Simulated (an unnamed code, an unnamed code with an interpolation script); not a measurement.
An input for the unnamed code (Cu2O (Cuprite)):

```yaml
crystal:
  lattice:
    - [4.26, 0.0, 0.0]
    - [0.0, 4.26, 0.0]
    - [0.0, 0.0, 4.26]
  atoms:
    - { symbol: Cu, position: [0.25, 0.25, 0.25] }
    - { symbol: Cu, position: [0.25, 0.75, 0.75] }
    - { symbol: Cu, position: [0.75, 0.75, 0.25] }
    - { symbol: Cu, position: [0.75, 0.25, 0.75] }
    - { symbol: O, position: [0.0, 0.0, 0.0] }
    - { symbol: O, position: [0.5, 0.5, 0.5] }
kpoints:
  mp_grid: { grid: [4, 4, 4] }
hamiltonian:
  xc: lda
  pseudopotentials: { kind: paw, paw: { folder: soft_1 }, xc_functional: pbe }
scf:
  occupations: { method: fixed }
  n_extra_bands: 41
output:
  wannier:
    kmesh: [8, 8, 8]
    projections:
      - { species: Cu, l: s, shell: 4 }
      - { species: Cu, l: d, shell: 3 }
      - { species: O, l: p, shell: 2 }
    minimise: true
    write_hr: true
    seedname: w
    conv_tol: 1.0e-06
    max_iter: 20000
    stability_check: false
    disentanglement:
      window: [2.67, 19.65]
      frozen_window: [2.67, 11.4]
      conv_tol: 1.0e-08
```

The database entry behind the starting cell differs from later determinations by our own check (0.1 to 0.3 % short, probably kX units), so it need not match the best structure at ambient conditions.

```sh
dft run input.yaml --threads 3 --pin off --max-ram 92160MiB --backend cuda --events-out ev --progress --plain --runs-dir out --devices 1 --max-vram 13GiB
```

How long will it take on 1 × NVIDIA H100 80GB HBM3 (shared by 6 runs) with 3 threads of AMD EPYC 7R13 (Zen 3), shared host, and how much memory?

It took 19 s; on shared hardware allow 9.4 s to 38 s. Peak host memory was 1.5 GiB.

[Paths, hosts, dates, memory and timing lines, banners, echoed tables and standing remarks are left out of the program output.]

[Logs are printed without paths, hosts, clocks, repeated set-up lines and the standing remarks that a program may print on its own settings, such as how far it seeks lower states.]

[Runs of the session that timed out or met a known fault of the program may be left out.]

[Hosts, paths, dates, database ids (printed as entryN), source tags and the programs' standing remarks are cut or masked in the printed files.]
